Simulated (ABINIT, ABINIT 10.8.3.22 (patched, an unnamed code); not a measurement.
**LiF (Griceite): G0W0 on several meshes in ABINIT**

Wanted: mesh dependence and cost of G0W0 for LiF (Griceite).

Calculated with ABINIT 10.8.3.22 (patched build); LDA and many-body steps on it, plane waves.

### Step 1. The starting structure

Symmetry: Fm-3m, No. 225, cubic system. Conventional cell: a = 4.028 Å, b = 4.028 Å, c = 4.028 Å, α = 90.00°, β = 90.00°, γ = 90.00°. Li has 6 F at 2.01 Å nearest. F has 6 Li at 2.01 Å nearest. Farther neighbours and most contacts between anions are not listed.

The cell and positions come from the Crystallography Open Database and are kept as given unless a step says otherwise.

### Step 2. Empty states on the mesh, 6×6×6 mesh, 57 bands

This step: ABINIT 10.8.3.22 (patched build); DFT, LDA, plane waves, norm-conserving pseudopotentials.

The sums over transitions need many empty states on a uniform mesh; this step solves for them.

run.abi reads:

```
acell 3*1.0 Angstrom
rprim 
  0.000000000000 2.014000000000 2.014000000000
  2.014000000000 0.000000000000 2.014000000000
  2.014000000000 2.014000000000 -0.000000000000
ntypat 2
znucl 3 9
natom 2
typat 1 2
xred 
  0.000000000000 0.000000000000 0.000000000000
  0.500000000000 0.500000000000 0.500000000000
pp_dirpath "pseudos"
pseudos "Li.upf, F.upf"
ecut 36
ngkpt 6 6 6
nshiftk 1
shiftk 0 0 0
kptopt 1
chksymbreak 0
iscf -2
irdden 1
istwfk *1
nband 57
nbdbuf 4
tolwfr 1e-09
nstep 60
prtvol 0
indata_prefix "in"
outdata_prefix "out"
tmpdata_prefix "tmp"
```

Launch:

```sh
$ abinit run.abi > log
```

Numbers of over 12 decimals in the logs are rounded to 6 here.

What it wrote:

```text
.Version 10.8.3.22 of ABINIT. v10.8.2 released Aug 2026.

 Symmetries : space group Fm -3 m (#225); Bravais cF (face-center cubic)
[... echo of the input left out ...]
== DATASET  1 ==================================================================
-   mpi_nproc: 1, omp_nthreads: -1 (-1 if OMP is not activated)

--- !DatasetInfo
iteration_state: {dtset: 1, }
dimensions: {natom: 2, nkpt: 16, mband: 57, nsppol: 1, nspinor: 1, nspden: 1, mpw: 1158, }
cutoff_energies: {ecut:  36.0, pawecutdg:  -1.0, }
[...]
3.49456    3.49456    3.53143    3.53143    3.53143    3.55308    3.59466    3.59466
   3.59466    3.62276    3.62276    3.62276    3.64098    3.64098    3.66344    3.75258
   3.75272
 prteigrs : prtvol=0 or 1, do not print more k-points.

== END DATASET(S) ==============================================================
================================================================================

 -outvars: echo values of variables after computation  --------
            nband          57
             nkpt          16
          spgroup         225
 [... the other variables as echoed above ...]

 Calculation completed.
```

Elapsed: 16 s, on 1 MPI rank of Arm Neoverse V1, shared host; peak memory 0.07 GiB.

This step gave:

```
gap                                                           : 8.864 eV
k of the valence top                                          : 0, 0, 0
k of the conduction bottom                                    : 0, 0, 0
least direct gap                                              : 8.864 eV
k points computed                                             : 16
lowest point of the top converged band, above the valence top : 100.4416 eV
```

On this mesh the gap is 8.864 eV.

The density comes from a self-consistent run that is not shown.

### Step 3. Screening, 6×6×6 mesh, 24 bands, screening to 141.5 eV

The RPA dielectric matrix is built and inverted for each q.

This step: RPA screening on LDA, plane waves, norm-conserving pseudopotentials.

Changes to run.abi since step 2:

```diff
@@ -20,10 +20,11 @@
 chksymbreak 0
-iscf -2
-irdden 1
 istwfk *1
-nband 57
-nbdbuf 4
-tolwfr 1e-09
-nstep 60
-prtvol 0
+occopt 1
+irdwfk 1
+optdriver 3
+nband 24
+ecuteps 5.2
+inclvkb 2
+awtr 1
+symchi 1
 indata_prefix "in"
```

Launch:

```sh
$ abinit run.abi > log
```

What it wrote:

```text
.Version 10.8.3.22 of ABINIT. v10.8.2 released Aug 2026.

 Symmetries : space group Fm -3 m (#225); Bravais cF (face-center cubic)
[... echo of the input left out ...]
== DATASET  1 ==================================================================
-   mpi_nproc: 1, omp_nthreads: -1 (-1 if OMP is not activated)

--- !DatasetInfo
iteration_state: {dtset: 1, }
dimensions: {natom: 2, nkpt: 16, mband: 24, nsppol: 1, nspinor: 1, nspden: 1, mpw: 1158, }
cutoff_energies: {ecut:  36.0, pawecutdg:  -1.0, }
electrons: {nelect:   1.00000000E+01, charge:   0.00000000E+00, occopt:   1.00000000E+00, tsmear:   1.00000000E-02, }

 SCREENING: Calculation of the susceptibility and dielectric matrices

 Based on a program developped by R.W. Godby, V. Olevano, G. Onida, and L. Reining.
 Incorporated in ABINIT by V. Olevano, G.-M. Rignanese, and M. Torrent.
.Using double precision arithmetic ; gwpc =  8

[... cell and pseudopotentials left out ...]
--------------------------------------------------------------------------------

 ==== K-mesh for the wavefunctions ====
 Number of points in the irreducible wedge :    16
[... list of points left out ...]
 Together with 48 symmetry operations and time-reversal symmetry
 yields   216 points in the full Brillouin Zone.

 ==== Q-mesh for the screening function ====
 Number of points in the irreducible wedge :    16
[... list of points left out ...]
 Together with 48 symmetry operations and time-reversal symmetry
 yields   216 points in the full Brillouin Zone.

 setmesh: FFT mesh size selected  =    20x   20x   20
          total number of points  =         8000

 vcoul_init : cutoff-mode = AUXILIARY_FUNCTION
 q-points for optical limit:   1
     1)      0.000010    0.000020    0.000030

- screening: taking advantage of time-reversal symmetry
- Maximum band index for partially occupied states nbvw = 5
- Remaining bands to be divided among processors   nbcw = 19
- Number of bands treated by each node ~19

 Number of electrons calculated from density =   10.0000; Expected =   10.0000
 average of density, n =  0.090697
 r_s =    1.3807
 omega_plasma =   29.0505 [eV]

 calculating chi0 at frequencies [eV] :
  1    0.000000E+00    0.000000E+00
  2    0.000000E+00    2.905047E+01

--------------------------------------------------------------------------------
  q-point number  1        q = ( 0.000000, 0.000000, 0.000000) [r.l.u.]
--------------------------------------------------------------------------------
[... chi0 elements left out ...]
 For q-point:  0.000010 0.000020 0.000030
  dielectric constant =   2.0220
  dielectric constant without local fields =   2.1142

  Average fulfillment of the sum rule on Im[epsilon] for q-point    1 :     35.98  [%]
[... wings left out ...]
  q-point number  2        q = ( 0.166667, 0.000000, 0.000000) [r.l.u.]
--------------------------------------------------------------------------------
[... chi0 elements left out ...]
  Average fulfillment of the sum rule on Im[epsilon] for q-point    2 :     63.66  [%]

 [... 14 further q-points ...]
```

Wall time 14 s (1 MPI rank); peak memory 0.11 GiB.

This step gave:

| Property | Result |
| --- | --- |
| ε∞ with local fields, on this mesh, along the program's q direction | 2.022 |
| the same without local fields | 2.114 |
| plasma frequency | 29.05 eV |
| plane waves in the screening matrix | 59 |

Local fields lower ε∞ by 4 %.

### Step 4. 6×6×6

The self-energy is evaluated for the states that the input lists, and the levels follow from it, in one-shot runs by the linearised quasiparticle equation.

This step: G0W0 on LDA, plane waves, norm-conserving pseudopotentials.

Changes to run.abi since step 3:

```diff
@@ -23,8 +23,15 @@
 irdwfk 1
-optdriver 3
+optdriver 4
 nband 24
+gwcalctyp 0
+ecutsigx 36
+symsigma 1
+nkptgw 1
+kptgw 
+  0.0000000000 0.0000000000 0.0000000000
+bdgw 
+  3 9
 ecuteps 5.2
-inclvkb 2
-awtr 1
-symchi 1
+irdscr 1
+ppmodel 1
 indata_prefix "in"
```

Launch:

```sh
$ abinit run.abi > log
```

What it wrote:

```text
.Version 10.8.3.22 of ABINIT. v10.8.2 released Aug 2026.

 Symmetries : space group Fm -3 m (#225); Bravais cF (face-center cubic)
[... echo of the input left out ...]
== DATASET  1 ==================================================================
-   mpi_nproc: 1, omp_nthreads: -1 (-1 if OMP is not activated)

--- !DatasetInfo
iteration_state: {dtset: 1, }
dimensions: {natom: 2, nkpt: 16, mband: 24, nsppol: 1, nspinor: 1, nspden: 1, mpw: 1158, }
cutoff_energies: {ecut:  36.0, pawecutdg:  -1.0, }
electrons: {nelect:   1.00000000E+01, charge:   0.00000000E+00, occopt:   1.00000000E+00, tsmear:   1.00000000E-02, }

 SIGMA: Calculation of the GW corrections

 Based on a program developped by R.W. Godby, V. Olevano, G. Onida, and L. Reining.
 Incorporated in ABINIT by V. Olevano, G.-M. Rignanese, and M. Torrent.
.Using double precision arithmetic ; gwpc =  8

[... cell and pseudopotentials left out ...]
--------------------------------------------------------------------------------

 ==== K-mesh for the wavefunctions ====
 Number of points in the irreducible wedge :    16
[... list of points left out ...]
 Together with 48 symmetry operations and time-reversal symmetry
 yields   216 points in the full Brillouin Zone.

 ==== Q-mesh for screening function ====
 Number of points in the irreducible wedge :    16
[... list of points left out ...]
 Together with 48 symmetry operations and time-reversal symmetry
 yields   216 points in the full Brillouin Zone.

 vcoul_init : cutoff-mode = AUXILIARY_FUNCTION
 q-points for optical limit:   1
     1)      0.000010    0.000020    0.000030
 setmesh: FFT mesh size selected  =    30x   30x   30
          total number of points  =        27000

 Number of electrons calculated from density =   10.0000; Expected =   10.0000
 average of density, n =  0.090697
 r_s =    1.3807
 omega_plasma =   29.0505 [eV]

 === KS Band Gaps ===
  >>>> For spin  1
   Minimum direct gap =   8.8641 [eV], located at k-point      :   0.0000  0.0000  0.0000
   Fundamental gap    =   8.8641 [eV], Top of valence bands at :   0.0000  0.0000  0.0000
                                       Bottom of conduction at :   0.0000  0.0000  0.0000
 SIGMA fundamental parameters:
 PLASMON POLE MODEL  1
 number of plane-waves for SigmaX                 1139
 number of plane-waves for SigmaC and W             59
 number of plane-waves for wavefunctions          1139
 number of bands                                    24
 number of independent spin polarizations            1
 number of spinorial components                      1
 number of k-points in IBZ                          16
 number of q-points in IBZ                          16
 number of symmetry operations                      48
 number of k-points in BZ                          216
 number of q-points in BZ                          216
 number of frequencies for dSigma/dE                 9
 frequency step for dSigma/dE [eV]                0.25
 number of omega for Sigma on real axis              0
 max omega for Sigma on real axis  [eV]           0.00
 zcut for avoiding poles [eV]                     0.10

 EPSILON^-1 parameters (SCR file):
 dimension of the eps^-1 matrix on file             59
 dimension of the eps^-1 matrix used                59
 number of plane-waves for wavefunctions          1139
 number of bands                                    24
 number of q-points in IBZ                          16
 number of frequencies                               2
 number of real frequencies                          1
 number of imag frequencies                          1

 matrix elements of self-energy operator (all in [eV])

 Perturbative Calculation

--- !SelfEnergy_ee
iteration_state: {dtset: 1, }
kpoint     : [   0.000,    0.000,    0.000, ]
spin       : 1
KS_gap     :    8.864
QP_gap     :   13.529
Delta_QP_KS:    4.665
data: !SigmaeeData |
     Band     E0 <VxcDFT>   SigX SigC(E0)      Z dSigC/dE  Sig(E)    E-E0       E
        3  -1.366 -22.703 -30.606   4.948   0.827  -0.209 -25.146  -2.443  -3.809
        4  -1.366 -22.703 -30.606   4.948   0.827  -0.209 -25.146  -2.443  -3.809
        5  -1.366 -22.703 -30.606   4.948   0.827  -0.209 -25.146  -2.443  -3.809
        6   7.499 -12.219  -6.791  -2.931   0.890  -0.124  -9.997   2.221   9.720
        7  22.133 -10.804  -3.125  -3.776   0.881  -0.135  -7.364   3.440  25.573
        8  22.133 -10.804  -3.125  -3.776   0.881  -0.135  -7.364   3.440  25.573
        9  22.133 -10.804  -3.125  -3.776   0.881  -0.135  -7.364   3.440  25.573

== END DATASET(S) ==============================================================
================================================================================

 -outvars: echo values of variables after computation  --------
           etotal      0.0000000000E+00
            nband          24
             nkpt          16
          spgroup         225
 [... the other variables as echoed above ...]

 Calculation completed.
```

Run time: 2.4 s. Hardware: 1 MPI rank; peak memory 0.13 GiB.

This step gave:

```
G0W0 gap on the points computed              : 13.53 eV
starting gap on the mesh                     : 8.864 eV
k of the valence top                         : 0, 0, 0
k of the conduction bottom                   : 0, 0, 0
Z at the valence top                         : 0.827
Z at the conduction bottom                   : 0.89
least direct G0W0 gap on the computed points : 13.53 eV
```

The gap on the mesh goes from 8.86 eV to 13.53 eV, a correction of +4.66 eV.

### Step 5. Empty states on the mesh, 4×4×4 mesh, 28 bands

This step: DFT, LDA, plane waves, norm-conserving pseudopotentials.

Changes to run.abi since step 4:

```diff
@@ -15,3 +15,3 @@
 ecut 36
-ngkpt 6 6 6
+ngkpt 4 4 4
 nshiftk 1
@@ -20,18 +20,10 @@
 chksymbreak 0
+iscf -2
+irdden 1
 istwfk *1
-occopt 1
-irdwfk 1
-optdriver 4
-nband 24
-gwcalctyp 0
-ecutsigx 36
-symsigma 1
-nkptgw 1
-kptgw 
-  0.0000000000 0.0000000000 0.0000000000
-bdgw 
-  3 9
-ecuteps 5.2
-irdscr 1
-ppmodel 1
+nband 28
+nbdbuf 4
+tolwfr 1e-09
+nstep 60
+prtvol 0
 indata_prefix "in"
```

Launch:

```sh
$ abinit run.abi > log
```

What it wrote:

```text
.Version 10.8.3.22 of ABINIT. v10.8.2 released Aug 2026.

 Symmetries : space group Fm -3 m (#225); Bravais cF (face-center cubic)
[... echo of the input left out ...]
== DATASET  1 ==================================================================
-   mpi_nproc: 1, omp_nthreads: -1 (-1 if OMP is not activated)

--- !DatasetInfo
iteration_state: {dtset: 1, }
dimensions: {natom: 2, nkpt: 8, mband: 28, nsppol: 1, nspinor: 1, nspden: 1, mpw: 1158, }
cutoff_energies: {ecut:  36.0, pawecutdg:  -1.0, }
[...]
0.81338    0.83141    0.83141    0.83141    0.93882    1.09677    1.09677    1.58893
   1.58893    1.58893    1.73022    2.33150    2.33150    2.33150    2.43061    2.45802
   2.45802    2.48983    2.48983    2.48983
 prteigrs : prtvol=0 or 1, do not print more k-points.

== END DATASET(S) ==============================================================
================================================================================

 -outvars: echo values of variables after computation  --------
            nband          28
             nkpt           8
          spgroup         225
 [... the other variables as echoed above ...]

 Calculation completed.
```

It took 4.2 s on 1 MPI rank; peak memory 0.06 GiB.

Numbers from this step:

- gap: 8.864 eV
- k of the valence top: 0, 0, 0
- k of the conduction bottom: 0, 0, 0
- least direct gap: 8.864 eV
- k points computed: 8
- lowest point of the top converged band, above the valence top: 58.0618 eV

On this mesh the gap is 8.864 eV.

### Step 6. Screening, 4×4×4 mesh, 24 bands, screening to 141.5 eV

This step: RPA screening on LDA, plane waves, norm-conserving pseudopotentials.

Changes to run.abi since step 5:

```diff
@@ -20,10 +20,11 @@
 chksymbreak 0
-iscf -2
-irdden 1
 istwfk *1
-nband 28
-nbdbuf 4
-tolwfr 1e-09
-nstep 60
-prtvol 0
+occopt 1
+irdwfk 1
+optdriver 3
+nband 24
+ecuteps 5.2
+inclvkb 2
+awtr 1
+symchi 1
 indata_prefix "in"
```

Launch:

```sh
$ abinit run.abi > log
```

What it wrote:

```text
.Version 10.8.3.22 of ABINIT. v10.8.2 released Aug 2026.

 Symmetries : space group Fm -3 m (#225); Bravais cF (face-center cubic)
[... echo of the input left out ...]
== DATASET  1 ==================================================================
-   mpi_nproc: 1, omp_nthreads: -1 (-1 if OMP is not activated)

--- !DatasetInfo
iteration_state: {dtset: 1, }
dimensions: {natom: 2, nkpt: 8, mband: 24, nsppol: 1, nspinor: 1, nspden: 1, mpw: 1158, }
cutoff_energies: {ecut:  36.0, pawecutdg:  -1.0, }
electrons: {nelect:   1.00000000E+01, charge:   0.00000000E+00, occopt:   1.00000000E+00, tsmear:   1.00000000E-02, }

 SCREENING: Calculation of the susceptibility and dielectric matrices

 Based on a program developped by R.W. Godby, V. Olevano, G. Onida, and L. Reining.
 Incorporated in ABINIT by V. Olevano, G.-M. Rignanese, and M. Torrent.
.Using double precision arithmetic ; gwpc =  8

[... cell and pseudopotentials left out ...]
--------------------------------------------------------------------------------

 ==== K-mesh for the wavefunctions ====
 Number of points in the irreducible wedge :     8
[... list of points left out ...]
 Together with 48 symmetry operations and time-reversal symmetry
 yields    64 points in the full Brillouin Zone.

 ==== Q-mesh for the screening function ====
 Number of points in the irreducible wedge :     8
[... list of points left out ...]
 Together with 48 symmetry operations and time-reversal symmetry
 yields    64 points in the full Brillouin Zone.

 setmesh: FFT mesh size selected  =    20x   20x   20
          total number of points  =         8000

 vcoul_init : cutoff-mode = AUXILIARY_FUNCTION
 q-points for optical limit:   1
     1)      0.000010    0.000020    0.000030

- screening: taking advantage of time-reversal symmetry
- Maximum band index for partially occupied states nbvw = 5
- Remaining bands to be divided among processors   nbcw = 19
- Number of bands treated by each node ~19

 Number of electrons calculated from density =   10.0000; Expected =   10.0000
 average of density, n =  0.090697
 r_s =    1.3807
 omega_plasma =   29.0505 [eV]

 calculating chi0 at frequencies [eV] :
  1    0.000000E+00    0.000000E+00
  2    0.000000E+00    2.905047E+01

--------------------------------------------------------------------------------
  q-point number  1        q = ( 0.000000, 0.000000, 0.000000) [r.l.u.]
--------------------------------------------------------------------------------
[... chi0 elements left out ...]
 For q-point:  0.000010 0.000020 0.000030
  dielectric constant =   2.0376
  dielectric constant without local fields =   2.1299

  Average fulfillment of the sum rule on Im[epsilon] for q-point    1 :     35.91  [%]
[... wings left out ...]
  q-point number  2        q = ( 0.250000, 0.000000, 0.000000) [r.l.u.]
--------------------------------------------------------------------------------
[... chi0 elements left out ...]
  Average fulfillment of the sum rule on Im[epsilon] for q-point    2 :     59.68  [%]

 [... 6 further q-points ...]
```

It took 3.3 s on 1 MPI rank; peak memory 0.08 GiB.

Numbers from this step:

| Quantity | Value |
| --- | --- |
| ε∞ with local fields, on this mesh, along the program's q direction | 2.038 |
| the same without local fields | 2.130 |
| plasma frequency | 29.05 eV |
| plane waves in the screening matrix | 59 |

[end of part 1 of 2]

[Paths, hosts, dates, memory and timing lines, banners, echoed tables and standing remarks are left out of the program output.]

[Logs are printed without paths, hosts, clocks, repeated set-up lines and the standing remarks that a program may print on its own settings, such as how far it seeks lower states.]

[Runs of the session that timed out or met a known fault of the program may be left out.]

[Hosts, paths, dates, database ids (printed as entryN), source tags and the programs' standing remarks are cut or masked in the printed files.]

[G0W0 gaps are taken among the corrected bands and points alone; a level outside them can change the order at an edge.]

[Where the unnamed code stands beside ABINIT at settings called matched, ABINIT's density can come from a denser mesh and the files from another edition; pairs whose starting gaps differed by over 0.03 eV were left out, so agreement reads better than it is.]
